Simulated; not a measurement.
**Formation energy and levels of the substitutional impurity Be_Ga in GaBO3 (R-3c)**

Charge states of Be_Ga in GaBO3 (R-3c), set against the band edges. Model: a cell of 80 host atoms with 1 Ga taken out and 1 Be put in.

Program: an electronic-structure code. Level of theory: place-levels on PBEsol runs: charge-transition levels and formation energies with image-charge correction and potential alignment at the atomic sites. Results are calculated unless marked as measured.

This is a report of a sequence of runs, with most program output left out.

## 1. Set-up

The cell holds 80 atoms: 15 Ga, 16 B, 48 O and 1 Be. Cell: a = 10.832 Å, b = 10.832 Å, c = 10.832 Å, α = 50.1°, β = 50.1°, γ = 50.1°. It derives from GaBO3 (space group R-3c). Nearest the centre at fractional (0.500, 0.500, 0.500): Be72 at 0.00 Å, O59 at 1.99 Å, O38 at 1.99 Å, O46 at 1.99 Å, O70 at 1.99 Å, O27 at 1.99 Å, O15 at 1.99 Å, B63 at 2.90 Å.

Known beforehand: the electronic dielectric constant, (3.90, 3.90, 3.48), and the static one, (10.39, 10.39, 11.08), computed on the host (DFPT, PBEsol).

The cell's shortest repeat is 9.2 Å.

## 2. The runs of each charge state

A transition level is the Fermi level at which two charge states cost the same, so each charge needs its own total energy, at its own relaxed structure.

Each atom starts 0.05 Å or so off its site in a random direction: a symmetric start keeps its symmetry, and would miss off-centre moves and Jahn–Teller distortions. Forces are taken at the zone centre alone. The cell holds 1 electron more than the neutral one, with a uniform background that keeps it neutral on the whole.

One of the inputs; charge, spin and start change from state to state.

qm1.relax/input.yaml reads:

```yaml
crystal:
  lattice:
    - [4.58490462, 2.64709591, 9.44984534]
    - [-4.58490462, 2.64709591, 9.44984534]
    - [0.0, -5.29419183, 9.44984534]
  atoms:
    - { symbol: Ga, position: [0.25, 0.25, 0.25] }
    - { symbol: Ga, position: [0.0, 0.0, 0.0] }
[... 1 atom line left out ...]
    - { symbol: B, position: [0.375, 0.375, 0.375] }
[... 9 atom lines left out ...]
    - { symbol: B, position: [0.375, 0.375, 0.875] }
    - { symbol: O, position: [0.47446154, 0.27553846, 0.625] }
    - { symbol: O, position: [0.125, 0.47446154, 0.77553846] }
[... 7 atom lines left out ...]
    - { symbol: B, position: [0.375, 0.875, 0.375] }
    - { symbol: O, position: [0.47446154, 0.77553846, 0.125] }
[... 1 atom line left out ...]
    - { symbol: O, position: [0.27553846, 0.625, 0.47446154] }
[... 5 atom lines left out ...]
    - { symbol: B, position: [0.125, 0.625, 0.625] }
[... 4 atom lines left out ...]
    - { symbol: O, position: [0.375, 0.52553846, 0.72446154] }
    - { symbol: O, position: [0.22446154, 0.875, 0.52553846] }
[... 4 atom lines left out ...]
    - { symbol: B, position: [0.875, 0.375, 0.375] }
[... 1 atom line left out ...]
    - { symbol: O, position: [0.625, 0.47446154, 0.27553846] }
    - { symbol: O, position: [0.77553846, 0.125, 0.47446154] }
[... 5 atom lines left out ...]
    - { symbol: B, position: [0.625, 0.125, 0.625] }
[... 5 atom lines left out ...]
    - { symbol: O, position: [0.72446154, 0.375, 0.52553846] }
    - { symbol: O, position: [0.52553846, 0.22446154, 0.875] }
[... 2 atom lines left out ...]
    - { symbol: B, position: [0.625, 0.625, 0.125] }
[... 4 atom lines left out ...]
    - { symbol: O, position: [0.875, 0.52553846, 0.22446154] }
[... 1 atom line left out ...]
    - { symbol: O, position: [0.52553846, 0.72446154, 0.375] }
[... 1 atom line left out ...]
    - { symbol: Be, position: [0.5, 0.5, 0.5] }
[... 7 atom lines left out ...]
    - { symbol: O, position: [0.52553846, 0.72446154, 0.875] }
  host:
    repeats: [2, 2, 2]
    atoms:
      - { symbol: Ga, position: [0.5, 0.5, 0.5] }
      - { symbol: Ga, position: [0.0, 0.0, 0.0] }
      # ... 8 more atoms of the perfect host
total_charge: -1
basis:
  ecutwfc: 420
  xc_grid: 2
hamiltonian:
  xc: pbesol
kpoints:
  mp_grid: { grid: [1, 1, 1] }
scf:
  occupations: { method: fixed }
  max_iter: 80
output:
  forces: true
  charged_corrections:
    epsilon: [3.9, 3.9, 3.48]
    static_epsilon: [10.39, 10.39, 11.08]
    defect_position: [0.5, 0.5, 0.5]
relax:
  f_tol: 0.02
  max_steps: 80
  random_displacement: { amplitude: 0.05, seed: 725 }
checkpoint:
  write: "../qm1.relax.run"
  compress: false
  write_wavefunctions: true
  write_every: 100000
```

On the command line:

```sh
dft run input.yaml --threads 4 --pin off --max-ram 6594MiB --backend cpu --events-out ev --progress --plain --runs-dir out
```

The run of this state that the levels use, under PBEsol:

qm1.point/input.yaml reads:

```yaml
crystal:
  checkpoint: "../qm1.relax.run"
  host: checkpoint
total_charge: -1
basis:
  ecutwfc: 420
  xc_grid: 2
hamiltonian:
  xc: pbesol
kpoints:
  mp_grid: { grid: [1, 1, 1] }
scf:
  occupations: { method: fermi_dirac, width: 0.01 }
  max_iter: 80
output:
  forces: true
  eigenvalues: true
  charged_corrections:
    epsilon: [3.9, 3.9, 3.48]
    static_epsilon: [10.39, 10.39, 11.08]
    defect_position: [0.5, 0.5, 0.5]
  eigenstates: { localisation: true }
  populations: true
  band_densities: [{ bands: [v1, v1] }, { bands: [c1, c1] }]
  write_density: true
  write_potential: true
  volumetric_format: npy
checkpoint:
  read: "../qm1.relax.run"
  write: "../qm1.point.run"
  compress: false
  write_wavefunctions: false
  write_every: 100000
```

Relaxations under PBEsol at the zone centre alone; times on 4 threads of Arm Neoverse V2, shared host:

```tsv
charge	moment (μB)	occupations	outcome	steps	largest displacement against the far atoms (Å)	time
−1	0	fixed	converged	19	0.56	82 s
0	1	fixed	not converged	-	-	63 s
0	1	fermi-dirac	converged	12	0.75	3 min
```

Single points under PBEsol at the zone centre alone; times on 4 threads of Arm Neoverse V2, shared host:

```tsv
charge	moment (μB)	occupations	outcome	time
−1	0	fermi-dirac	converged	5.8 s
0	1	fermi-dirac	converged	20 s
```

Distances (Å) from Be72 to the nearest atoms after relaxation with PBEsol:

```tsv
charge	moment (μB)	1.	2.	3.	4.	5.	6.
−1	0	O 1.66	O 1.66	O 1.66	O 2.41	O 2.41	O 2.41
0	1	O 1.61	O 1.61	O 1.61	O 2.58	O 2.58	O 2.58
```

## 3. Levels against the band edges, PBEsol

A charged cell interacts with its images and the background, and its potential has another zero than the host's. place-levels removes the first by a point-charge model, screened by the static dielectric constant since the ions have relaxed around the charge, and the second by comparing potentials at atoms far from the defect.

The host is a run of the defect-free crystal in the same cutoffs, grids and k-points, so that basis and sampling errors cancel in part in the differences. Chemical potentials are energies per atom of Ga (alpha-Ga (Cmce)) and Be (hcp), run with the same functional and cutoff.

levels.point.yaml reads:

```yaml
host:
  run: host.point.run
states: [qm1.point.run, q0_M1.point.run]
geometry_from:
  qm1.point.run: qm1.relax.run
  q0_M1.point.run: q0_M1.relax_smeared.run
  host.point.run: host.relax.run
chemical_potentials:
  Ga:
    energy: -3743.200989
    dataset: "<sha256 of the dataset>"
  Be:
    energy: -90.352386
    dataset: <sha256 of the dataset>
```

On the command line:

```sh
dft place-levels levels.point.yaml -- --threads 4 --pin off --max-ram 6594MiB
```

Elapsed: 5.3 s, on 4 threads of Arm Neoverse V2, shared host.

Under PBEsol the gap is 4.16 eV, (0/−1) 0.54 eV.

Levels between the charges placed, in eV above the valence top:

```tsv
	gap (eV)	(0/−1)
PBEsol	4.16	0.54
```

Corrections by state:

```tsv
charge	moment (μB)	image terms and alignment (eV)	band filling (eV)	ε used	over the lowest of its charge, as the program ranks them, band filling apart (eV)
0	1.0	0.009	-	-	0.000
−1	0.0	0.462	-	principal values (10.39, 10.39, 11.08)	0.000
```

From the program's caveats on the states, each cut to its opening words:

- charge 0 (1 μB), −1: its only k-point is the zone centre, where a defect's energies can be off by tenths of an eV or more
- charge 0 (1 μB): its displacements don't fall off away from the defect: farther atoms stand 0.013 Å off the host's places
- charge −1: how wide its charge is, is not read beside other atoms or cores, and a band state would take no correction
- charge −1: its displacements don't fall off away from the defect: farther atoms stand 0.023 Å off the host's places

Chemical potentials of the elements' reference phases, run alike. Formation energies (elemental references), with the Fermi level at the valence top and at the conduction bottom (gap 4.16 eV):

```tsv
charge	at valence top (eV)	at conduction bottom (eV)	correction included (eV)
0	1.70	1.70	0.01
−1	2.24	-1.91	0.46
```

| Fermi level (eV) | lowest formation energy (eV) |
| --- | --- |
| 0.00 | 1.70 |
| 0.38 | 1.70 |
| 0.75 | 1.49 |
| 1.13 | 1.11 |
| 1.51 | 0.73 |
| 1.89 | 0.35 |
| 2.27 | -0.03 |
| 2.65 | -0.40 |
| 3.02 | -0.78 |
| 3.40 | -1.16 |
| 3.78 | -1.54 |
| 4.16 | -1.91 |

## 4. Placing the levels, LDA

LDA on the same structure is run to see how far the result rests on the functional, though not on the errors that semilocal functionals share.

qm1.lda/input.yaml reads:

```yaml
crystal:
  checkpoint: "../qm1.relax.run"
  host: checkpoint
total_charge: -1
basis:
  ecutwfc: 420
  xc_grid: 2
hamiltonian:
  xc: lda
kpoints:
  mp_grid: { grid: [1, 1, 1] }
scf:
  occupations: { method: fermi_dirac, width: 0.01 }
  max_iter: 80
output:
  forces: true
  eigenvalues: true
  charged_corrections:
    epsilon: [3.9, 3.9, 3.48]
    static_epsilon: [10.39, 10.39, 11.08]
    defect_position: [0.5, 0.5, 0.5]
checkpoint:
  write: "../qm1.lda.run"
  compress: false
  write_wavefunctions: false
  write_every: 100000
```

Run time: 7.6 s. Hardware: 4 threads; peak memory 1 GiB; 28 s of CPU time.

levels.lda.yaml reads:

```yaml
host:
  run: host.lda.run
states: [qm1.lda.run, q0_M1.lda.run]
geometry_from:
  qm1.lda.run: qm1.relax.run
  q0_M1.lda.run: q0_M1.relax_smeared.run
  host.lda.run: host.relax.run
chemical_potentials:
  Ga:
    energy: -3706.979662
    dataset: "<sha256 of the dataset>"
  Be:
    energy: -88.236879
    dataset: <sha256 of the dataset>
```

On the command line:

```sh
dft place-levels levels.lda.yaml -- --threads 4 --pin off --max-ram 6594MiB
```

Run time: 4.8 s. Hardware: 4 threads.

Under LDA the gap is 4.15 eV, (0/−1) 0.56 eV; the stage before (PBEsol) gave a gap of 4.16 eV and levels within 0.02 eV of these.

## 5. A changed set-up

The levels are placed again with one choice changed, to see how much they rest on it.

levels.try0.yaml is levels.point.yaml with these lines changed:

```diff
+epsilon: [3.9, 3.9, 3.48]
+static_epsilon: [3.9, 3.9, 3.48]
```

On the command line:

```sh
dft place-levels levels.try0.yaml -- --threads 4 --pin off --max-ram 6594MiB
```

The job ended after 0.33 s (4 threads of Arm Neoverse V2, shared host).

The change: the electronic dielectric constant for relaxed ions.

Levels in eV above the valence top; the changed ones are not the defect's:

```tsv
	gap (eV)	(0/−1)
changed	4.16	0.76
as set up	4.16	0.54
```

The largest shift is 0.22 eV.

## 6. What a wrong or other choice does

levels.try1.yaml is levels.point.yaml with these lines changed:

```diff
+epsilon: 4.99
+static_epsilon: 14.12
```

On the command line:

```sh
dft place-levels levels.try1.yaml -- --threads 4 --pin off --max-ram 6594MiB
```

Run time: 0.33 s. Hardware: 4 threads of Arm Neoverse V2, shared host.

The change: single dielectric constants in place of the tensors, a third over their means.

Levels in eV above the valence top; the changed ones are not the defect's:

```tsv
	gap (eV)	(0/−1)
changed	4.16	0.51
as set up	4.16	0.54
```

The largest shift is 0.03 eV.

## 7. The ladder

Levels between neighbouring charges, in eV above each run's own valence top:

```tsv
	gap (eV)	(0/−1)	CPU time a state at this stage (restarts are quicker than cold starts)
PBEsol, zone centre alone	4.16	0.54	49 s
LDA on PBEsol structures, zone centre alone	4.15	0.56	63 s
```

## 8. What came out

```
gap of the host                                                             : 4.16 eV (PBEsol)
level (0/minus 1)                                                           : 0.54 eV above the valence top
lowest of the charges placed, just above the valence top (0.02 eV)          : 0
lowest of the charges placed, just below the conduction bottom (0.02 eV)    : −1
lowest formation energy at mid-gap of the charges run, elemental references : 0.16 eV
```

What this shows: Of the charges placed (−1 and 0), the lowest changes at 0.54 eV (0/−1) above the valence top, in a gap of 4.16 eV. Charges above 0 and below −1 were not placed, so these runs say nothing of levels that involve them. States placed: 0 at 1 μB; −1 at 0 μB. Other spin states or structures, where not listed, weren't placed. Be is taken at its element; compounds, which aren't counted here, bound the chemical potentials and would shift these formation energies. Limits: sampling at the zone centre alone can move energies of charged and open-shell states by tenths of an eV or more in cells of this size; PBEsol makes the gap too small and tends to spread out bound carriers; where a gas molecule sets a chemical potential or the host's formation energy, its binding is uncorrected.

[Logs are printed without paths, hosts, clocks, repeated set-up lines and the standing remarks that a program may print on its own settings, such as how far it seeks lower states.]

[Hosts, paths, dates, database ids (printed as entryN), source tags and the programs' standing remarks are cut or masked in the printed files.]

[Where a table of states has a column of steps, it counts the stored structures, which are thinned; the runs took as many ionic steps or more.]

[A defect's name tells the site on which it was built; relaxed atoms can leave that site.]

[For some hosts the program warned that the k-mesh of the response run may be too coarse for force constants and the static dielectric constant; such warnings are not shown here.]
